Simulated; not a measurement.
## Mg (Im-3m, 1 atom in the cell): converging a phonon calculation

Aim: how dense must the meshes and how high the cutoff be for the phonons of Mg (Im-3m, 1 atom in the cell)?

Calculated with an electronic-structure code; DFT PBEsol, scalar-relativistic, plane waves, PAW.

This is not the structure that Mg takes at ambient pressure and room temperature (hexagonal, No. 194); it is a model or a phase of other conditions.

## 1. Set-up

The structure is cubic, space group Im-3m (No. 229). The conventional cell has a = 3.557 Å, b = 3.557 Å, c = 3.557 Å, α = 90.00°, β = 90.00°, γ = 90.00°. Nearest to Mg lie 8 Mg at 3.08 Å.

## 2. Relaxing to small forces for the phonons

Phonons need a cell at rest on their own settings, so the relaxation is repeated with tight tolerances on forces and stress, using the mesh and the filling of the phonon run that follows.

File input.yaml:

```yaml
crystal:
  lattice:
    - [-1.778350961, 1.778350961, 1.778350961]
    - [1.778350961, -1.778350961, 1.778350961]
    - [1.778350961, 1.778350961, -1.778350961]
  atoms:
    - { symbol: Mg, position: [0.0, 0.0, 0.0] }
kpoints:
  mp_grid: { grid: [16, 16, 16] }
hamiltonian:
  xc: pbesol
scf:
  occupations: { method: methfessel_paxton, width: 0.15 }
output:
  forces: true
  stress: true
  eigenvalues: true
relax:
  adjacent_minimum: "off"
  f_tol: 0.001
  max_steps: 60
  cell: { stress_tol: 0.01 }
```

On the command line:

```sh
dft run input.yaml --threads 4 --pin off --max-ram 7168MiB --backend cpu --events-out ev --progress --plain --runs-dir out
```

Numbers of over 12 decimals in the logs are rounded to 6 here.

The program printed:

```text
Engine: dft, x86_64-unknown-linux-gnu
Pseudopotentials: kind: paw
Pseudopotential: Mg, paw, valence charge 10, recommended cutoff 420 eV (normal), Mg.paw
Functional definition: PBEsol
  exchange = pbesol_x
  correlation = pbesol_c
Crystal: 1 atoms, lattice volume = 22.496 Å³
[...]
--- Relaxed structure (1 steps of the walk, 1 accepted, 1 SCFs on fresh bases) ---
  F+E_penalty+E_count = -1912.02229689 eV   max|allowed force component| = 0.000e0 eV/Å   (the final SCF, on the basis selected at the relaxed cell)
  cell:  # Å, volume = 22.4964 Å³
    - [-1.778350961, 1.778350961, 1.778350961]
    - [1.778350961, -1.778350961, 1.778350961]
    - [1.778350961, 1.778350961, -1.778350961]
  atoms:
    - { symbol: Mg, position: [0.0, 0.0, 0.0] }
[key lines of the parts left out:]
SCF converged after 4 iterations
Free energy (F): -1912.022297 eV
Fermi energy:    5.809217 eV
P = ⅓ Tr σ = -0.0036 GPa (-0.036 kbar)
```

Wall time 2.6 s (4 threads of AMD EPYC 7R43, shared host); peak memory 0.35 GiB.

Little changed from the start: no atom moved by 0.005 Å and no cell edge by 0.1 %.

This step gave:

```
pressure          : -0.003571 GPa
volume per atom   : 22.50 Å³
gap on the k-mesh : 0 eV
```

The forces vanish by symmetry and the pressure is -0.004 GPa, within the tolerances set. The cell now holds 22.50 Å³/atom.

## 3. Phonons on a q mesh

Stability and thermal properties need the whole zone. Linear response on a 4×4×4 q mesh gives force constants as far as a supercell of that size would.

input.yaml, the sections that differ from step 2:

```yaml
output:
  eigenvalues: true
phonons:
  method: dfpt
  qmesh: [4, 4, 4]
  temperatures: { t_max: 1000, t_step: 50 }
  qpath:
    path:
      - [[0.0, 0.0, 0.0], [0.5, -0.5, 0.5], [0.0, 0.0, 0.5], [0.0, 0.0, 0.0], [0.25, 0.25, 0.25], [0.5, -0.5, 0.5]]
      - [[0.25, 0.25, 0.25], [0.0, 0.0, 0.5]]
    npoints: 10
# crystal, kpoints, hamiltonian, scf: as in step 2
# relax: removed
```

The program printed:

```text
[...]
Crystal: 1 atoms, lattice volume = 22.496 Å³
Basis set: ecut = 420 eV, 429 PW (Γ), exchange–correlation on 48×48×48 points (8 copies of the dense FFT grid, shifted against one another)
Bands: 9, of which v1, the nominal top of the filled ones, is band 5 counted from 1 (4 counted from 0)
Symmetry: 48 space group operations
k-points: 145 of 4096
[...]
SCF iter   1: F=—  HF=-1912.022778 eV  |F-HF|=—  |Δ(HF+E_count)|=         —  Δρ=1.92e-3  dr2=3.06e-4  ethr=1.77e-3  ⟨swp⟩=5.2  Hψ=9003  notcnv=0
[...]
SCF iter   7: F=-1912.022297 eV  HF=-1912.022297 eV  |F-HF|=9.09e-13  |Δ(HF+E_count)|=  1.34e-11  S|Δr|=    0.00e0  Δρ=6.32e-9  dr2=5.64e-15  ethr=1.00e-12  ⟨swp⟩=4.5  Hψ=4149  notcnv=0
SCF 1 converged in 7 iterations: F = -1912.022297 eV  dr2 = 5.64e-15
[...]
NSCF: frozen V_eff on 145 k-points
WARN: eigensolver did not converge in 9 slots of this pass, the one above among them; of largest residual over every band (k=9): 1 band(s) unlocked (lowest unlocked band 8, counted from 0; max residual 1.98e-4 eV among the unlocked bands, 1.98e-4 eV over every band); of lowest unlocked band (k=0): band 8
[...]
DFPT response loops at q = (0, 0, 0) (fractional): preconditioner auto → Kerker (q_TF=auto, 2.383 Å⁻¹) (partly filled bands, converged f_vac=0.000); β = 1.00, the filter's whole step (`scf.mixing.beta` (0.50) is not read by the response loops under this deck's `scf.mixing.preconditioner`; to damp them name `kerker` or `kerker_dos`, under which they read `scf.mixing.beta`, and type it under 1.00, their step now; both keys bind the ground state too); Broyden in place of MSR1
[...]
SCF converged after 7 iterations
[...]
Free energy (F): -1912.022297 eV
[...]
Internal energy: -1912.022312 eV  (E = F + TS)
E sigma→0 (E₀):  -1912.022301 eV
Entropy (-TS):   0.000016 eV (0.016 meV/atom)
Fermi energy:    5.809217 eV
[...]
--- Band table (eV; the first three rows and the last of 145) ---
[...]
--- Phonons (Γ-DFPT): 1 representative perturbation + reference (Σ response iterations 3) ---
  ASR residual: 1.573e-6 → 0.000e0 eV/Å²; symmetrization residual: 3.809e-13 eV/Å²
  ASR residual per site (eV/Å²): 1.57e-6
  Γ frequencies (cm⁻¹): 0.00 0.00 0.00
--- Phonons (arbitrary-q DFPT): 8 irreducible q on the 4×4×4 mesh ---
  q = [0.0000, 0.0000, 0.0000] (star 1, of the zone-centre solve; hermiticity 1.51e-7, symmetrization 2.41e-7): -0.00 0.00 0.00
  q = [0.0000, 0.0000, 0.2500] (star 12, 2 solved perturbations in 3336 linear systems a pass and spin channel, the states on 2176 of 4096 k-point pairs; hermiticity 7.88e-13, symmetrization 1.61e-12): -14.34 131.78 182.05
[...]
q = [0.2500, 0.2500, 0.2500] (star 2, 1 solved perturbation on 589 of 4096 k-point pairs; hermiticity 2.52e-13, symmetrization 1.62e-12): 176.43 176.43 176.43
[...]
sum rule: each row above includes the acoustic sum rule's correction from the zone centre's row sums; it moved no ω² by more than (0.13 cm⁻¹)²
  mesh force constants: q→R imaginary residual 0.00e0; ASR residual 1.573e-6 → 0.000e0 eV/Å²; symmetrization residual 8.882e-16 eV/Å²
  interpolated dispersion: 62 rows × 3 modes
  density of states and harmonic sums: on the 24×24×24 q-mesh, interpolated from the force constants of a 4×4×4 supercell (no non-analytic term)
  largest difference from the sums on the solved wave vectors: F 7.75e-2 eV, S 1.04e-4 and C_V 2.64e-5 eV/K
  zero-point energy: 0.030543 eV/cell   skipped modes (ω ≤ 0): 15, of them read as no rigid motion or as one in doubt: 12 (2.300e-2 modes/cell left out, lowest -31.61 cm⁻¹)   left out of the sums: 7.74e-3 of the cell's modes: C_V's classical limit lies that fraction below 3 k_B per atom; for a crystal, a wire or a layer, F and S can be off by more, and a phonons.interpolated_qmesh denser along its periods is the remedy for the sampling
```

Elapsed: 2.8 min, on 4 threads; peak memory 1.8 GiB.

The column dr2 measures how far the density is from self-consistency, as an energy; F and HF (Harris–Foulkes) agree once it is small.

Numbers from this step:

```yaml
sum_rule_residual_before_enforcement: 1.57e-6 eV/Å²
lowest_frequency_on_the_path: -31.62 cm⁻¹
highest_frequency_on_the_path_or_at_a_solved_wavevector: 255.7 cm⁻¹
lowest_mode_on_the_q_mesh_acoustic_modes_at_gamma_apart: -31.55 cm⁻¹
```

Frequencies (cm⁻¹) solved at each irreducible wavevector; negative means imaginary. Frequencies by wavevector, by row:

| q in reciprocal lattice units | star | mode 1 | mode 2 | mode 3 |
| --- | --- | --- | --- | --- |
| 0 0 0 | 1 | 0 | 0 | 0 |
| 0 0 0.25 | 12 | -14.3 | 131.8 | 182.1 |
| 0 0 -0.5 | 6 | -31.6 | 185.2 | 255.7 |
| 0 0.25 0.25 | 24 | 96.7 | 173.8 | 232.5 |
| 0.25 0.25 0.25 | 2 | 176.4 | 176.4 | 176.4 |
| 0.25 0.25 -0.25 | 6 | 172.2 | 172.2 | 174.3 |
| 0.25 -0.5 -0.5 | 12 | 171.3 | 211.5 | 246.9 |
| -0.5 -0.5 -0.5 | 1 | 238.2 | 238.2 | 238.2 |

Interpolated from a 4×4×4 q mesh. The phonon branches at the labelled points (cm⁻¹):

| point | branch 1 | branch 2 | branch 3 |
| --- | --- | --- | --- |
| Γ | 0 | 0 | 0 |
| halfway | 172 | 172 | 174 |
| H | 238 | 238 | 238 |
| halfway | 171 | 212 | 247 |
| N | -32 | 185 | 256 |
| halfway | -14 | 132 | 182 |
| Γ | 0 | 0 | 0 |
| halfway | 96 | 96 | 212 |
| P | 176 | 176 | 176 |
| halfway | 144 | 226 | 226 |
| H | 238 | 238 | 238 |
| jump to P | 176 | 176 | 176 |
| halfway | 91 | 181 | 231 |
| N | -32 | 185 | 256 |

The phonon branches as a text plot (rows in cm⁻¹):

```
    250 |               *******                                **
    238 |          *****       *                      *****   *
    226 |         *   ***       *           ***      *       *
    214 |        *     * *                 *       **   *   *
    202 |       *         *                    *  *    *
    190 |       *       *  ***            *      *         *   **
    178 |     **              ** *              *     *    ****
    166 |                *      *              *           *
    154 |                         *      *       *
    142 |    *            *                   *      *
    130 |                        *           *    *         *
    118 |   *                      *               **
    106 |                         *     *   *                *
     94 |                                  *
     82 |  *                       **     *
     70 |                  *                                  *
     58 |                           *  * *
     46 | *                          *  *
     34 |                            *
     22 |                   *          *                       *
     10 |                         ****
     -2 |*                            *
    -14 |                        *
    -26 |                    ****                               *
         Γ           H       N        Γ         P        H|P    N
```

Symmetry leaves 8 wavevectors to solve. The lowest mode among them, the acoustic zeros apart, lies at q = (0, 0, -0.5) and is imaginary, 31.6i cm⁻¹, so the energy falls along it.

## 4. Another q mesh, q mesh 2×2×2

The q mesh is changed to 2×2×2, to see how far the force constants must reach.

input.yaml, as its differences from that of step 3:

```diff
@@ -17,3 +17,3 @@
   method: dfpt
-  qmesh: [4, 4, 4]
+  qmesh: [2, 2, 2]
   temperatures: { t_max: 1000, t_step: 50 }
```

The program printed:

```text
[...]
Crystal: 1 atoms, lattice volume = 22.496 Å³
Basis set: ecut = 420 eV, 429 PW (Γ), exchange–correlation on 48×48×48 points (8 copies of the dense FFT grid, shifted against one another)
Bands: 9, of which v1, the nominal top of the filled ones, is band 5 counted from 1 (4 counted from 0)
Symmetry: 48 space group operations
k-points: 145 of 4096
[...]
SCF iter   1: F=—  HF=-1912.022778 eV  |F-HF|=—  |Δ(HF+E_count)|=         —  Δρ=1.92e-3  dr2=3.06e-4  ethr=1.77e-3  ⟨swp⟩=5.2  Hψ=9003  notcnv=0
[...]
SCF iter   7: F=-1912.022297 eV  HF=-1912.022297 eV  |F-HF|=9.09e-13  |Δ(HF+E_count)|=  1.34e-11  S|Δr|=    0.00e0  Δρ=6.32e-9  dr2=5.64e-15  ethr=1.00e-12  ⟨swp⟩=4.5  Hψ=4149  notcnv=0
SCF 1 converged in 7 iterations: F = -1912.022297 eV  dr2 = 5.64e-15
[...]
SCF converged after 7 iterations
[...]
Free energy (F): -1912.022297 eV
[...]
Internal energy: -1912.022312 eV  (E = F + TS)
E sigma→0 (E₀):  -1912.022301 eV
Entropy (-TS):   0.000016 eV (0.016 meV/atom)
Fermi energy:    5.809217 eV
[...]
--- Band table (eV; the first three rows and the last of 145) ---
[...]
ASR residual: 1.573e-6 → 0.000e0 eV/Å²; symmetrization residual: 3.809e-13 eV/Å²
  ASR residual per site (eV/Å²): 1.57e-6
  Γ frequencies (cm⁻¹): 0.00 0.00 0.00
--- Phonons (arbitrary-q DFPT): 3 irreducible q on the 2×2×2 mesh ---
[...]
interpolated dispersion: 62 rows × 3 modes
[...]
```

Run time: 29 s. Hardware: 4 threads; peak memory 0.69 GiB.

Numbers from this step:

```yaml
lowest_frequency_on_the_path: -31.55 cm⁻¹
```

Frequencies (cm⁻¹) solved at each irreducible wavevector; negative means imaginary. Frequencies by wavevector, by row:

| q in reciprocal lattice units | star | mode 1 | mode 2 | mode 3 |
| --- | --- | --- | --- | --- |
| 0 0 0 | 1 | 0 | 0 | 0 |
| 0 0 -0.5 | 6 | -31.6 | 185.2 | 255.7 |
| -0.5 -0.5 -0.5 | 1 | 238.2 | 238.2 | 238.2 |

Interpolated from a 2×2×2 q mesh, rough between the solved points. Phonon branches along the path, in cm⁻¹:

| point | branch 1 | branch 2 | branch 3 |
| --- | --- | --- | --- |
| Γ | 0 | 0 | 0 |
| halfway | 171 | 177 | 177 |
| H | 238 | 238 | 238 |
| halfway | 167 | 213 | 247 |
| N | -32 | 185 | 256 |
| halfway | -22 | 131 | 181 |
| Γ | 0 | 0 | 0 |
| halfway | 100 | 100 | 213 |
| P | 188 | 188 | 188 |
| halfway | 135 | 231 | 231 |
| H | 238 | 238 | 238 |
| jump to P | 188 | 188 | 188 |
| halfway | 101 | 186 | 239 |
| N | -32 | 185 | 256 |

The phonon branches as a text plot (rows in cm⁻¹):

```
    250 |               *******                               ***
    238 |          *****       *             *        *****
    226 |         *   ***       *           * *    ***      **
    214 |        *     * *                 *   *  *     *
    202 |       *         *                      *         *
    190 |       *       *  ***            *     *      *   ******
    178 |     **              ** *             *           *
    166 |     **         *      *                     *
    154 |    *                    *           *  *
    142 |    *            *              *   *              *
    130 |                        *                *  *
    118 |   *                      *        *       *        *
    106 |   *                     *     *          *
     94 |                                  *
     82 |  *                       **     *                   *
     70 |  *               *
     58 |                           *  * *
     46 | *
     34 | *                          *  *                      *
     22 |                   *          *
     10 |
     -2 |*                           **
    -14 |                         ***
    -26 |                    *****                              *
         Γ           H       N        Γ         P        H|P    N
```

The highest branch reaches 256 cm⁻¹ on this path, at N. A branch goes imaginary (drawn negative), down to -31.5 cm⁻¹ at N, so this structure is not a minimum of the harmonic energy.

## 5. Another q mesh, k-mesh 18×18×18, q mesh 3×3×3

The q mesh is changed to 3×3×3, to see how far the force constants must reach; the k mesh is 18×18×18, against 16×16×16 in the base run, so that the q mesh divides it.

input.yaml, as its differences from that of step 4:

```diff
@@ -8,3 +8,3 @@
 kpoints:
-  mp_grid: { grid: [16, 16, 16] }
+  mp_grid: { grid: [18, 18, 18] }
 hamiltonian:
@@ -17,3 +17,3 @@
   method: dfpt
-  qmesh: [2, 2, 2]
+  qmesh: [3, 3, 3]
   temperatures: { t_max: 1000, t_step: 50 }
```

The program printed:

```text
[...]
Crystal: 1 atoms, lattice volume = 22.496 Å³
Basis set: ecut = 420 eV, 429 PW (Γ), exchange–correlation on 48×48×48 points (8 copies of the dense FFT grid, shifted against one another)
Bands: 9, of which v1, the nominal top of the filled ones, is band 5 counted from 1 (4 counted from 0)
Symmetry: 48 space group operations
k-points: 195 of 5832
[...]
E sigma→0 (E₀):  -1912.023101 eV
Entropy (-TS):   0.000337 eV (0.337 meV/atom)
Fermi energy:    5.792903 eV
[...]
--- Band table (eV; the first three rows and the last of 195) ---
[...]
ASR residual: 2.058e-6 → 0.000e0 eV/Å²; symmetrization residual: 9.915e-13 eV/Å²
  ASR residual per site (eV/Å²): 2.06e-6
  Γ frequencies (cm⁻¹): 0.00 0.00 0.00
--- Phonons (arbitrary-q DFPT): 4 irreducible q on the 3×3×3 mesh ---
[...]
interpolated dispersion: 62 rows × 3 modes
[...]
[key lines of the parts left out:]
SCF converged after 7 iterations
Free energy (F): -1912.023017 eV
```

The job ended after 93 s (4 threads; peak memory 1.6 GiB; 4 min of CPU time).

## 6. Another q mesh, k-mesh 18×18×18, q mesh 6×6×6

The q mesh is changed to 6×6×6, to see how far the force constants must reach; the k mesh is 18×18×18, against 16×16×16 in the base run, so that the q mesh divides it.

input.yaml, as its differences from that of step 5:

```diff
@@ -17,3 +17,3 @@
   method: dfpt
-  qmesh: [3, 3, 3]
+  qmesh: [6, 6, 6]
   temperatures: { t_max: 1000, t_step: 50 }
```

The program printed:

```text
[...]
Crystal: 1 atoms, lattice volume = 22.496 Å³
Basis set: ecut = 420 eV, 429 PW (Γ), exchange–correlation on 48×48×48 points (8 copies of the dense FFT grid, shifted against one another)
Bands: 9, of which v1, the nominal top of the filled ones, is band 5 counted from 1 (4 counted from 0)
Symmetry: 48 space group operations
k-points: 195 of 5832
[...]
ASR residual: 2.058e-6 → 0.000e0 eV/Å²; symmetrization residual: 9.915e-13 eV/Å²
  ASR residual per site (eV/Å²): 2.06e-6
  Γ frequencies (cm⁻¹): 0.00 0.00 0.00
--- Phonons (arbitrary-q DFPT): 16 irreducible q on the 6×6×6 mesh ---
[...]
q = [0.0000, 0.1667, 0.3333] (star 48, 3 solved perturbations on 5832 of 5832 k-point pairs: no pair is spared here; hermiticity 1.09e-7, symmetrization 9.18e-19): 78.11 179.72 237.24
[...]
interpolated dispersion: 62 rows × 3 modes
[...]
[key lines of the parts left out:]
SCF converged after 7 iterations
Free energy (F): -1912.023017 eV
Fermi energy:    5.792903 eV
```

Elapsed: 14 min, on 4 threads; peak memory 2.4 GiB.

Frequencies (cm⁻¹) solved at each irreducible wavevector; negative means imaginary. Frequencies by wavevector, by row:

| q in reciprocal lattice units | star | mode 1 | mode 2 | mode 3 |
| --- | --- | --- | --- | --- |
| 0 0 0 | 1 | 0 | 0 | 0 |
| 0 0 0.1667 | 12 | -11.6 | 91.2 | 129.1 |
| 0 0 0.3333 | 12 | -23.4 | 161 | 222.8 |
| 0 0 -0.5 | 6 | -26.8 | 185.2 | 254.8 |
| 0 0.1667 0.1667 | 24 | 70.9 | 124.3 | 201.9 |
| 0 0.1667 0.3333 | 48 | 78.1 | 179.7 | 237.2 |
| 0 0.3333 0.3333 | 8 | 111.1 | 214.7 | 214.7 |
| 0.1667 0.1667 0.1667 | 8 | 121 | 121 | 232.5 |
| 0.1667 0.1667 0.3333 | 12 | 121.7 | 178.2 | 220.1 |
| 0.1667 0.1667 -0.1667 | 6 | 125.9 | 125.9 | 134.8 |
| 0.1667 0.3333 -0.3333 | 24 | 124.8 | 177.4 | 217.3 |
| 0.1667 -0.5 -0.5 | 12 | 121.9 | 198.8 | 248.7 |
| 0.1667 -0.5 -0.3333 | 24 | 154.8 | 210.7 | 240.7 |
| 0.3333 0.3333 -0.3333 | 6 | 207.9 | 207.9 | 217 |
| 0.3333 -0.5 -0.5 | 12 | 208.3 | 224.7 | 242.8 |
| -0.5 -0.5 -0.5 | 1 | 239.7 | 239.7 | 239.7 |

## 7. The series together

Times are for 4 threads of AMD EPYC 7R43, shared host. Results by setting:

| no. | q mesh | k-mesh | lowest frequency on the path (cm⁻¹) | time | memory (GiB) |
| --- | --- | --- | --- | --- | --- |
| 1 | 2×2×2 | 16×16×16 | -31.55 | 29 s | 0.69 |
| 2 | 3×3×3 | 18×18×18 | -33.85 | 93 s | 1.6 |
| 3 | 6×6×6 | 18×18×18 | -26.94 | 14 min | 2.4 |

The runs together. Phonon density of states against wavenumber; read off at these points; values in 1/cm⁻¹/cell:

| wavenumber (cm⁻¹) | 2×2×2, 16×16×16 | 3×3×3, 18×18×18 | 6×6×6, 18×18×18 |
| --- | --- | --- | --- |
| -32 | 1.0e-5 | 5.0e-5 | - |
| -18 | 7.8e-4 | 6.1e-4 | 5.5e-4 |
| -2 | 0.00113 | 7.5e-4 | 9.9e-4 |
| 8 | 0.00144 | 0.00112 | 0.00134 |
| 22 | 0.00246 | 0.00243 | 0.00266 |
| 38 | 0.00383 | 0.00399 | 0.00398 |
| 52 | 0.0057 | 0.00581 | 0.00587 |
| 62 | 0.00695 | 0.007 | 0.00722 |
| 78 | 0.0084 | 0.00847 | 0.00865 |
| 92 | 0.0103 | 0.0103 | 0.0103 |
| 108 | 0.0122 | 0.0120 | 0.0118 |
| 118 | 0.00998 | 0.00991 | 0.00982 |
| 132 | 0.00936 | 0.00944 | 0.00942 |
| 148 | 0.00985 | 0.0103 | 0.0103 |
| 162 | 0.0117 | 0.0123 | 0.0124 |
| 172 | 0.0140 | 0.0156 | 0.0158 |
| 188 | 0.0245 | 0.0229 | 0.0208 |
| 202 | 0.0160 | 0.0158 | 0.0153 |
| 218 | 0.0160 | 0.0167 | 0.0165 |
| 228 | 0.0197 | 0.0230 | 0.0242 |
| 238 | 0.0417 | 0.0430 | 0.0337 |
| 242 | 0.0301 | 0.0232 | 0.0286 |
| 258 | 1.7e-4 | - | 0 |

[end of part 1 of 3]

[Logs are printed without paths, hosts, clocks, repeated set-up lines and the standing remarks that a program may print on its own settings, such as how far it seeks lower states.]

[Hosts, paths, dates, database ids (printed as entryN), source tags and the programs' standing remarks are cut or masked in the printed files.]
